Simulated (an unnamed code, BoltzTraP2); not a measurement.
## TlCl: band edges, effective masses and transport

Aim: where do the bands of TlCl have their extrema, how heavy are electrons and holes, and what Seebeck coefficient follows?

Program: the unnamed code. Level of theory: DFT LDA, scalar-relativistic, plane waves, PAW. Results are calculated unless marked as measured.

The database entry behind the starting cell differs from later determinations by our own check (0.1 to 0.3 % short, probably kX units), so it need not match the best structure at ambient conditions.

### 1. The structure

The structure is cubic, space group Pm-3m (No. 221). The conventional cell has a = 3.834 Å, b = 3.834 Å, c = 3.834 Å, α = 90.00°, β = 90.00°, γ = 90.00°. Nearest to Tl lie 8 Cl at 3.32 Å. Nearest to Cl lie 8 Tl at 3.32 Å. Farther neighbours and most contacts between anions are not listed.

### 2. A first look on a coarse mesh

A cheap first run: it tells metal from semiconductor and sets the mesh and the occupations of what follows.

input.yaml reads:

```yaml
crystal:
  lattice:
    - [3.834, 0.0, 0.0]
    - [0.0, 3.834, 0.0]
    - [0.0, 0.0, 3.834]
  atoms:
    - { symbol: Tl, position: [0.0, 0.0, 0.0] }
    - { symbol: Cl, position: [0.5, 0.5, 0.5] }
kpoints:
  mp_grid: { grid: [6, 6, 6] }
hamiltonian:
  xc: lda
scf:
  occupations: { method: gaussian, width: 0.1 }
output:
  forces: true
  stress: true
  eigenvalues: true
```

Command:

```console
> dft run input.yaml --threads 2 --pin off --max-ram 5120MiB --backend cpu --events-out ev --progress --plain --runs-dir out
```

Numbers of over 12 decimals in the logs are rounded to 6 here.

The program printed:

```text
Engine: dft, aarch64-unknown-linux-gnu
Pseudopotentials: kind: paw
Pseudopotential: Tl, paw, valence charge 13, recommended cutoff 420 eV (normal), Tl.paw
Pseudopotential: Cl, paw, valence charge 7, recommended cutoff 420 eV (normal), Cl.paw
Functional definition: SPW92
  exchange = slater_x
  correlation = pw_c
Crystal: 2 atoms, lattice volume = 56.358 Å³
Basis set: ecut = 420 eV, 1141 PW (Γ)
Bands: 14, of which v1, the nominal top of the filled ones, is band 10 counted from 1 (9 counted from 0)
Symmetry: 48 space group operations
Space group: Pm-3m (ITA 221), of the structure as read, at distance tolerance 3.8e-5 Å
k-points: 20 of 216
Non-local potential: Tl, projectors of the file, l = 0: 2, l = 1: 2, l = 2: 2, l = 3: 1
Non-local potential: Cl, projectors of the file, l = 0: 2, l = 1: 2, l = 2: 2
PAW form: soft (Blöchl's): semilocal exchange-correlation on the pseudo side does not see the compensation charge
PAW frozen core: Tl, regenerated for the run's functional, and the local potential with it (the file was generated under x = pbe(κ = 0.804, μ = 0.219515), c = pbe(β = 0.066725))
PAW frozen core: Cl, regenerated for the run's functional, and the local potential with it (the file was generated under x = pbe(κ = 0.804, μ = 0.219515), c = pbe(β = 0.066725))
PAW one-centre angular grid: Tl, 590 points (default); XC on 64 Gauss nodes
PAW one-centre angular grid: Cl, 110 points (default); XC on 64 Gauss nodes
Initial density: superposition of atomic densities (neutral atoms: chi_scale 0, normalization atom), corrected by the library's trained network
Initial wavefunctions: pseudopotential atomic-orbital guess
Functional: x = slater, c = lda
SCF iter   1: F=—  HF=-12192.403501 eV  |F-HF|=—  |Δ(HF+E_count)|=         —  Δρ=6.98e-3  dr2=4.08e-2  ethr=1.77e-3  ⟨swp⟩=6.0  Hψ=1531  notcnv=0
preconditioner: auto → none  [insulator: Δε(μ)=1.728 eV  Ē_g=13.156 eV  σ=0.100 eV  W_gap=1.00  n_scr=6 (ndim 8)  ℏωp=22.1 eV  f_vac=0.000  D(μ)=0.00/eV (n_scr^D=0)  ε∞_Penn≈3.8]
SCF iter   2: F=—  HF=-12192.389545 eV  |F-HF|=—  |Δ(HF+E_count)|=   1.40e-2  Δρ=3.01e-3  dr2=4.14e-3  ethr=2.04e-4  ⟨swp⟩=2.4  Hψ=617  notcnv=0
SCF iter   3: F=—  HF=-12192.388267 eV  |F-HF|=—  |Δ(HF+E_count)|=   1.28e-3  Δρ=1.15e-3  dr2=4.86e-4  ethr=2.07e-5  ⟨swp⟩=2.0  Hψ=480  notcnv=0
SCF iter   4: F=—  HF=-12192.388119 eV  |F-HF|=—  |Δ(HF+E_count)|=   1.47e-4  Δρ=3.61e-4  dr2=4.29e-5  ethr=2.43e-6  ⟨swp⟩=1.1  Hψ=281  notcnv=0
SCF iter   5: F=—  HF=-12192.388104 eV  |F-HF|=—  |Δ(HF+E_count)|=   1.58e-5  Δρ=4.40e-5  dr2=5.40e-7  ethr=2.14e-7  ⟨swp⟩=2.2  Hψ=476  notcnv=0
SCF iter   6: F=-12192.388104 eV  HF=-12192.388104 eV  |F-HF|=2.38e-10  |Δ(HF+E_count)|=   9.56e-8  Δρ=3.86e-6  dr2=5.03e-9  ethr=5.00e-10  ⟨swp⟩=4.9  Hψ=1155  notcnv=0
SCF 1 converged in 6 iterations: F = -12192.388104 eV  dr2 = 5.03e-9
  greatest PAW one-centre occupation: 0.966 electrons in one spin orbital (limit 2), on the Tl atom at site 0 (counted from 0), in its partial waves of l = 2
SCF converged after 6 iterations
Free energy (F): -12192.388104 eV
Harris-Foulkes:  -12192.388104 eV  (|F-HF|=2.38e-10)
Internal energy: -12192.388104 eV  (E = F + TS)
E sigma→0 (E₀):  -12192.388104 eV
Fermi energy:    5.806737 eV
--- Per-component energies (eV) ---
  E_band       = -44.733509
  E_kinetic    = 490.968798
  E_local      = -1194.538015  (includes V_loc(G=0)·N_el)
  E_nonlocal   = 352.240757
  E_hartree    = 419.844855
  E_xc         = -334.291209
  E_vxc        = -263.563045  (∫ρ·V_xc dr)
  E_paw        = -10491.048502  (= ΣΔE_a)
  E_vpaw       = -269.533486  (= ΣTr[D̂ρ^β])
  E_aug_tail   = 0.000132  (compensation charges beyond the density's cutoff)
  E_ewald      = -1435.613851
  E_core_change = 0.048931  (= ΣΔE_core)
  E_smearing   = -0.000000  (= −TS)
  E_closure    = 0.000000  (closes the sum)
  Σ components = -12192.388104   (vs F -12192.388104, Δ=0.00e0)
--- Forces (eV/Å), atoms counted from 1 ---
  atom   1  Tl     0.00000000     0.00000000    -0.00000000
  atom   2  Cl     0.00000000    -0.00000000     0.00000000
  max |Σ_I F_I| component: 8.28e-30 eV/Å
--- Stress (GPa, compression-positive) ---
       -3.151592      -0.000000       0.000000
       -0.000000      -3.151592       0.000000
        0.000000       0.000000      -3.151592
  P = ⅓ Tr σ = -3.1516 GPa (-31.516 kbar)
--- Band table (eV; the first three rows and the last of 20) ---
  k-point 0: bands = [... 6 lower, 0.1745, 3.3642, 3.3642, 3.3642, 12.4720, 12.4720, 12.5311, 12.5311]
  k-point 1: bands = [... 6 lower, -0.0562, 3.4708, 3.4708, 3.5718, 10.3434, 12.2096, 12.2096, 12.6375]
  k-point 2: bands = [... 6 lower, -0.4883, 3.6972, 3.6972, 4.2100, 8.0297, 11.5698, 11.5698, 13.0750]
  k-point 19: bands = [... 6 lower, 2.5933, 2.8679, 2.8679, 2.8679, 7.2063, 7.2063, 7.2063, 17.4747]
```

Run time: 0.68 s. Hardware: 2 threads of Arm Neoverse V1, shared host; peak memory 0.28 GiB; 1.2 s of CPU time.

This step gave:

| Quantity | Value |
| --- | --- |
| free energy | -12192.3881 eV |
| pressure | -3.152 GPa |
| energy per atom | -6096.1941 eV |
| volume per atom | 28.18 Å³ |
| VBM k | 0, 0, -0.5 |
| CBM k | 0, 0, -0.5 |
| gap on the ground-state mesh | 1.863 eV |
| direct gap on the ground-state mesh | 1.863 eV |

The cell starts stretched (-3.2 GPa), and the mesh shows a gap of 1.86 eV.

### 3. Relaxing the structure

Band edges move by tens of meV for each per cent of volume, so cell and ions are relaxed before anything is read from the bands.

input.yaml, the sections that differ from step 2:

```yaml
kpoints:
  mp_grid: { grid: [8, 8, 8] }
scf:
  occupations: { method: gaussian, width: 0.02 }
relax:
  adjacent_minimum: "off"
  f_tol: 0.005
  max_steps: 80
  cell: { stress_tol: 0.05 }
# crystal, hamiltonian, output: as in step 2
```

The program printed:

```text
[...]
Crystal: 2 atoms, lattice volume = 56.358 Å³
Basis set: ecut = 420 eV, 1141 PW (Γ)
Bands: 14, of which v1, the nominal top of the filled ones, is band 10 counted from 1 (9 counted from 0)
Symmetry: 48 space group operations
[...]
k-points: 35 of 512
[...]
SCF iter   1: F=—  HF=-12192.403716 eV  |F-HF|=—  |Δ(HF+E_count)|=         —  Δρ=6.97e-3  dr2=4.07e-2  ethr=1.77e-3  ⟨swp⟩=6.3  Hψ=2700  notcnv=0
[...]
SCF iter   6: F=-12192.388534 eV  HF=-12192.388534 eV  |F-HF|=5.77e-10  |Δ(HF+E_count)|=   1.01e-7  Δρ=4.21e-6  dr2=6.20e-9  ethr=5.00e-10  ⟨swp⟩=5.0  Hψ=2034  notcnv=0
SCF 1 converged in 6 iterations: F = -12192.388534 eV  dr2 = 6.20e-9
[...]
relax step   1: F+E_penalty+E_count = -12192.38853433 eV  Δ(F+E_penalty+E_count) = +0.000e0 eV  max|allowed force component| = 1.315e-31 eV/Å  Δτ_max = 0.0000 Å  P = -3.159 GPa  Ω = 56.358 Å³  (6 SCF iters, dr2 threshold 1.00e-7 eV, accepted)
Crystal: 2 atoms, lattice volume = 52.233 Å³
Basis set: ecut = 420 eV, 1021 PW (Γ)
[...]
iter 1 solved again at ethr=5.47e-5 eV; its pass at ethr=3.10e-3 eV (dr2=1.09e-2 eV) is discarded
[...]
SCF iter   5: F=-12192.447512 eV  HF=-12192.447512 eV  |F-HF|=1.91e-8  |Δ(HF+E_count)|=   4.78e-7  Δρ=1.65e-5  dr2=5.93e-8  ethr=1.00e-9  ⟨swp⟩=6.1  Hψ=2382  notcnv=0
SCF 2 converged in 5 iterations: F = -12192.447512 eV  dr2 = 5.93e-8
relax step   2: F+E_penalty+E_count = -12192.44751210 eV  Δ(F+E_penalty+E_count) = -5.898e-2 eV  max|allowed force component| = 6.508e-30 eV/Å  Δτ_max = 0.0000 Å  P = -1.220 GPa  Ω = 52.233 Å³  energy of the carried Pulay correction = +4.714e-4 eV  (5 SCF iters, dr2 threshold 2.00e-7 eV, accepted)
Crystal: 2 atoms, lattice volume = 49.934 Å³
Basis set: ecut = 420 eV, 949 PW (Γ)
[...]
SCF iter   5: F=-12192.454420 eV  HF=-12192.454420 eV  |F-HF|=3.22e-9  |Δ(HF+E_count)|=   2.43e-7  Δρ=8.61e-6  dr2=1.77e-8  ethr=1.00e-9  ⟨swp⟩=5.0  Hψ=2322  notcnv=0
SCF 3 converged in 5 iterations: F = -12192.454420 eV  dr2 = 1.77e-8
relax step   3: F+E_penalty+E_count = -12192.45441965 eV  Δ(F+E_penalty+E_count) = -6.908e-3 eV  max|allowed force component| = 9.203e-31 eV/Å  Δτ_max = 0.0000 Å  P = +0.370 GPa  Ω = 49.934 Å³  energy of the carried Pulay correction = +7.501e-4 eV  (5 SCF iters, dr2 threshold 2.00e-7 eV, accepted)
[...]
relax step   4: F+E_penalty+E_count = -12192.45491154 eV  Δ(F+E_penalty+E_count) = -4.919e-4 eV  max|allowed force component| = 1.052e-30 eV/Å  Δτ_max = 0.0000 Å  P = +0.007 GPa  Ω = 50.406 Å³  energy of the carried Pulay correction = +6.918e-4 eV  (4 SCF iters, dr2 threshold 2.00e-7 eV, accepted)
[...]
SCF iter   6: F=-12192.454302 eV  HF=-12192.454302 eV  |F-HF|=3.64e-12  |Δ(HF+E_count)|=  1.46e-11  Δρ=7.96e-8  dr2=5.90e-13  ethr=1.00e-12  ⟨swp⟩=5.0  Hψ=1974  notcnv=0
SCF 5 converged in 6 iterations: F = -12192.454302 eV  dr2 = 5.90e-13
relax step   5: F+E_penalty+E_count = -12192.45430158 eV  Δ(F+E_penalty+E_count) = +6.100e-4 eV  max|allowed force component| = 1.496e-30 eV/Å  Δτ_max = 0.0000 Å  P = -0.000 GPa  Ω = 50.406 Å³  stress off target by 6.99e-5 GPa  SCF on the basis re-selected at this cell (its energy is not comparable with the rows above)  (6 SCF iters)
basis re-selected at this cell: Δ(F+E_penalty+E_count) = +6.100e-4 eV, ΔP = -0.007 GPa vs the last step (what re-selecting the basis moved, of the pressure what is left beyond the Pulay correction that the steps carried, after the strain that the cell walked since its last selection, with what the two solves' SCF thresholds leave and, on support functions, any second-order correction that the steps lacked; it is no measure of the basis error at this ecutwfc). The dense FFT grid was sized anew with the basis: this SCF ran on 25×25×25 points, the steps before it on 27×27×27, so part of this shift can come from that change (see relax.cell in the input reference). [rest of the remark cut]
SCF converged after 6 iterations
Free energy (F): -12192.454302 eV
[...]
Internal energy: -12192.454302 eV  (E = F + TS)
E sigma→0 (E₀):  -12192.454302 eV
Fermi energy:    7.313040 eV
[...]
--- Stress (GPa, compression-positive) ---
       -0.000070       0.000000       0.000000
        0.000000      -0.000070       0.000000
        0.000000       0.000000      -0.000070
  P = ⅓ Tr σ = -0.0001 GPa (-0.001 kbar)
--- Band table (eV; the first three rows and the last of 35) ---
  k-point 0: bands = [... 6 lower, 1.5266, 4.4500, 4.4500, 4.4500, 13.8046, 13.8046, 14.5985, 14.5985]
  k-point 1: bands = [... 6 lower, 1.2944, 4.5287, 4.5287, 4.6433, 12.6968, 13.8867, 14.3271, 14.3271]
  k-point 2: bands = [... 6 lower, 0.7999, 4.7266, 4.7266, 5.1545, 10.8367, 13.6971, 13.6971, 14.1150]
  k-point 34: bands = [... 6 lower, 3.9327, 3.9327, 3.9327, 4.3294, 8.3771, 8.3771, 8.3771, 19.7540]
--- Relaxed structure (4 steps of the walk, 4 accepted, 1 SCFs on fresh bases) ---
  F+E_penalty+E_count = -12192.45430158 eV   max|allowed force component| = 1.496e-30 eV/Å   (the final SCF, on the basis selected at the relaxed cell)
  cell:  # Å, volume = 50.4062 Å³
    - [3.693981, 0, 0]
    - [0, 3.693981, 0]
    - [0, 0, 3.693981]
  atoms:
    - { symbol: Tl, position: [0, 0, 0] }
    - { symbol: Cl, position: [0.5, 0.5, 0.5] }
```

It took 5 s on 2 threads; peak memory 0.31 GiB.

Step by step:

```csv
step,energy less that of the first step (eV),largest force component (eV/Å),pressure (GPa),volume (Å³)
1,0.0000,0.0000,-3.16,56.36
2,-0.0590,0.0000,-1.22,52.23
3,-0.0659,0.0000,0.37,49.93
4,-0.0664,0.0000,0.01,50.41
5*,-0.0658,0.0000,0.00,50.41
```

Relaxation steps marked * repeat the geometry before them on a plane-wave basis chosen anew for their cell, so energy and pressure can jump there.

Forces are held to the 48 operations that the run works with; a distortion that breaks them can't arise in this run.

```csv
"conventional cell, symmetrised",before,after,change
a (Å),3.834,3.694,-3.7 %
b (Å),3.834,3.694,-3.7 %
c (Å),3.834,3.694,-3.7 %
volume (Å³/atom),28.18,25.20,-10.6 %
```

Final coordinates:

```xyz
2
Lattice="3.6940 0.0000 0.0000 0.0000 3.6940 0.0000 0.0000 0.0000 3.6940" Properties=species:S:1:pos:R:3 pbc="T T T"
Tl    0.0000    0.0000    0.0000
Cl    1.8470    1.8470    1.8470
```

This step gave:

```yaml
free_energy: -12192.4543 eV
pressure: -6.99e-5 GPa
energy_per_atom: -6096.2272 eV
volume_per_atom: 25.20 Å³
gap_on_the_ground_state_mesh: 1.568 eV
direct_gap_on_the_ground_state_mesh: 1.568 eV
```

The relaxation ends with a pressure of 0.00 GPa.

### 4. Relaxation

This relaxation starts from the cell in which the run before ended, with a plane-wave basis chosen for that cell.

Changes to input.yaml since step 3:

```diff
@@ -2,5 +2,5 @@
   lattice:
-    - [3.834, 0.0, 0.0]
-    - [0.0, 3.834, 0.0]
-    - [0.0, 0.0, 3.834]
+    - [3.6939814359, 0.0, 0.0]
+    - [0.0, 3.6939814359, 0.0]
+    - [0.0, 0.0, 3.6939814359]
   atoms:
```

The program printed:

```text
[...]
Crystal: 2 atoms, lattice volume = 50.406 Å³
Basis set: ecut = 420 eV, 1021 PW (Γ)
Bands: 14, of which v1, the nominal top of the filled ones, is band 10 counted from 1 (9 counted from 0)
Symmetry: 48 space group operations
[...]
k-points: 35 of 512
[...]
k-point 34: bands = [... 6 lower, 3.9327, 3.9327, 3.9327, 4.3294, 8.3771, 8.3771, 8.3771, 19.7540]
--- Relaxed structure (1 steps of the walk, 1 accepted, 1 SCFs on fresh bases) ---
[...]
cell:  # Å, volume = 50.4062 Å³
    - [3.6939814359, 0.0, 0.0]
    - [0.0, 3.6939814359, 0.0]
    - [0.0, 0.0, 3.6939814359]
  atoms:
    - { symbol: Tl, position: [0.0, 0.0, 0.0] }
    - { symbol: Cl, position: [0.5, 0.5, 0.5] }
[key lines of the parts left out:]
SCF converged after 5 iterations
Free energy (F): -12192.454302 eV
Fermi energy:    7.313040 eV
P = ⅓ Tr σ = -0.0001 GPa (-0.001 kbar)
```

Wall time 2 s (2 threads); peak memory 0.31 GiB; 3.8 s of CPU time.

Little changed from the start: no atom moved by 0.005 Å and no cell edge by 0.1 %.

Numbers from this step:

```
pressure : -6.86e-5 GPa
```

### 5. Tighter thresholds

The runs that follow take small differences, which need a base closer to rest than an ordinary relaxation gives.

input.yaml, the sections that differ from step 4:

```yaml
scf:
  occupations: { method: fixed }
relax:
  adjacent_minimum: "off"
  f_tol: 0.001
  max_steps: 60
  cell: { stress_tol: 0.01 }
# crystal, kpoints, hamiltonian, output: as in step 4
```

The program printed:

```text
[...]
Crystal: 2 atoms, lattice volume = 50.406 Å³
Basis set: ecut = 420 eV, 1021 PW (Γ)
Bands: 14, of which v1, the nominal top of the filled ones, is band 10 counted from 1 (9 counted from 0)
Symmetry: 48 space group operations
[...]
k-points: 35 of 512
[...]
k-point 34: bands = [... 6 lower, 3.9327, 3.9327, 3.9327, 4.3294, 8.3771, 8.3771, 8.3771, 19.7540]
--- Relaxed structure (1 steps of the walk, 1 accepted, 1 SCFs on fresh bases) ---
[...]
cell:  # Å, volume = 50.4062 Å³
    - [3.6939814359, 0.0, 0.0]
    - [0.0, 3.6939814359, 0.0]
    - [0.0, 0.0, 3.6939814359]
  atoms:
    - { symbol: Tl, position: [0.0, 0.0, 0.0] }
    - { symbol: Cl, position: [0.5, 0.5, 0.5] }
[key lines of the parts left out:]
SCF converged after 5 iterations
Free energy (F): -12192.454302 eV
Fermi energy:    6.529264 eV
P = ⅓ Tr σ = -0.0001 GPa (-0.001 kbar)
```

The job ended after 2 s (2 threads; peak memory 0.3 GiB; 3.8 s of CPU time).

Little changed from the start: no atom moved by 0.005 Å and no cell edge by 0.1 %.

Numbers from this step:

* pressure: -6.90e-5 GPa

### 6. Band mesh and path

Transport needs the bands over the whole zone. They are solved at fixed density on 18×18×18 points, with empty bands.

input.yaml, the sections that differ from step 5:

```yaml
kpoints:
  mp_grid: { grid: [8, 8, 8] }
  band_path:
    path:
      - [[0.0, 0.0, 0.0], [0.0, 0.5, 0.0], [0.5, 0.5, 0.0], [0.0, 0.0, 0.0], [0.5, 0.5, 0.5], [0.0, 0.5, 0.0]]
      - [[0.5, 0.5, 0.5], [0.5, 0.5, 0.0]]
    npoints: 8
scf:
  occupations: { method: gaussian, width: 0.01 }
  n_extra_bands: 8
output:
  eigenvalues: true
  boltztrap: { nscf_kmesh: [18, 18, 18] }
checkpoint:
  read: start.run
  write: ck
  compress: false
  write_wavefunctions: false
  write_every: 100000
# crystal, hamiltonian: as in step 5
# relax: removed
```

The program printed:

```text
[...]
Crystal: 2 atoms, lattice volume = 50.406 Å³
Basis set: ecut = 420 eV, 1021 PW (Γ)
Bands: 18, of which v1, the nominal top of the filled ones, is band 10 counted from 1 (9 counted from 0)
Symmetry: 48 space group operations
[...]
k-points: 35 of 512
[...]
SCF iter   1: F=—  HF=-12192.454303 eV  |F-HF|=—  |Δ(HF+E_count)|=         —  Δρ=6.89e-7  dr2=1.90e-10  ethr=5.53e-7  ⟨swp⟩=3.1  Hψ=5137  notcnv=0
eigensolver tolerance schedule: the retry pair's looser diagonalisation over-reported the residual by 582766.84 of it (diagonalisation noise at an unbounded share of the residual, at the tolerance the schedule requests for it); recorded, not acted on — ethr = c·dr2/N_el stays at c = 1.0e-1
[...]
SCF iter   2: F=—  HF=-12192.454302 eV  |F-HF|=—  |Δ(HF+E_count)|=   1.51e-6  Δρ=6.65e-7  dr2=2.59e-10  ethr=1.00e-12  ⟨swp⟩=5.1  Hψ=2249  notcnv=0
SCF iter   3: F=-12192.454302 eV  HF=-12192.454302 eV  |F-HF|=3.46e-11  |Δ(HF+E_count)|=  7.64e-11  Δρ=3.09e-7  dr2=4.30e-11  ethr=1.00e-12  ⟨swp⟩=1.0  Hψ=1496  notcnv=0
SCF 1 converged in 3 iterations: F = -12192.454302 eV  dr2 = 4.30e-11
[...]
NSCF: frozen V_eff on 50 k-points
[...]
SCF converged after 3 iterations
Free energy (F): -12192.454302 eV
[...]
Internal energy: -12192.454302 eV  (E = F + TS)
E sigma→0 (E₀):  -12192.454302 eV
Fermi energy:    7.313038 eV
[...]
--- Band table (eV; the first three rows and the last of 35) ---
  k-point 0: bands = [... 6 lower, 1.5266, 4.4500, 4.4500, 4.4500, 13.8046, 13.8046, 14.5985, 14.5985, ... 4 higher]
  k-point 1: bands = [... 6 lower, 1.2944, 4.5287, 4.5287, 4.6433, 12.6968, 13.8867, 14.3271, 14.3271, ... 4 higher]
  k-point 2: bands = [... 6 lower, 0.7999, 4.7266, 4.7266, 5.1545, 10.8367, 13.6971, 13.6971, 14.1150, ... 4 higher]
  k-point 34: bands = [... 6 lower, 3.9327, 3.9327, 3.9327, 4.3294, 8.3771, 8.3771, 8.3771, 19.7540, ... 4 higher]
```

Wall time 4.9 s (2 threads); peak memory 0.33 GiB.

The electronic bands at the labelled points (eV, zero at the Fermi level of the run; v1 is the highest filled band, c1 the lowest empty one):

```csv
point,v4,v3,v2,v1,c1,c2,c3
Γ,-5.79,-2.86,-2.86,-2.86,6.49,6.49,7.29
halfway,-6.51,-2.59,-2.59,-2.16,3.52,6.38,6.38
X,-7.11,-2.28,-2.28,-0.78,0.78,5.55,5.55
halfway,-6.49,-3.71,-2.27,-2.06,2.44,4.55,6.40
M,-4.67,-4.67,-4.53,-2.26,4.04,4.04,7.32
halfway,-6.39,-3.81,-2.43,-1.43,3.02,4.78,6.46
Γ,-5.79,-2.86,-2.86,-2.86,6.49,6.49,7.29
halfway,-6.12,-3.40,-3.40,-1.59,3.78,3.78,4.56
R,-3.38,-3.38,-3.38,-2.98,1.06,1.06,1.06
halfway,-5.85,-3.70,-2.90,-2.32,2.67,2.76,5.63
X,-7.11,-2.28,-2.28,-0.78,0.78,5.55,5.55
jump to R,-3.38,-3.38,-3.38,-2.98,1.06,1.06,1.06
halfway,-4.11,-4.11,-3.97,-2.88,2.49,2.49,3.80
M,-4.67,-4.67,-4.53,-2.26,4.04,4.04,7.32
```

The electronic bands as a text plot (rows in eV, shown from -7.1 to 6.8 only):

```
    6.5 |++++       +      ++++   +++                +
    5.9 |+   ++   ++            ++ ++                 +++      +
    5.3 | +    ++++           ++     +              +   ++
    4.8 |  +       ++       ++        +++++                   +
    4.2 |            +++++++  +       ++          ++  ++        +
    3.6 |   +        ++ ++              ++ ++        +       + +
    3.0 |                 ++++            +      +  +       + +
    2.4 |    +      +                             ++++       +
    1.9 |     +    +                       +++  ++++  ++   ++
    1.3 |      +  +                          +++++      + ++
    0.7 |       ++                                       +
    0.1 |
   -0.5 |
   -1.0 |      ****                                     **
   -1.6 |    **    *       ****      *****           ***
   -2.2 |  ******************* *          *         *   **     **
   -2.8 |****     *       *   *******      ***** ********    **
   -3.3 |          * *        **     *************** *    ***
   -3.9 |           * * ** ***               *   ****       ***
   -4.5 |            ******                **    *            ***
   -5.1 |             * **                        **
   -5.7 |*           *    *     *****     *         *
   -6.2 | ***       *      *****     *****           *
   -6.8 |    *******                                  ****
         Γ      X      M          Γ            R        X|R     M
```

On this path the gap is direct, 1.57 eV, with the valence top at X and the conduction bottom at X.

(Part 1 of 2 ends here.)

[Launcher and loader lines and one remark on files are left out of these logs.]

[Logs are printed without paths, hosts, clocks, repeated set-up lines and the standing remarks that a program may print on its own settings, such as how far it seeks lower states.]

[Hosts, paths, dates, database ids (printed as entryN), source tags and the programs' standing remarks are cut or masked in the printed files.]
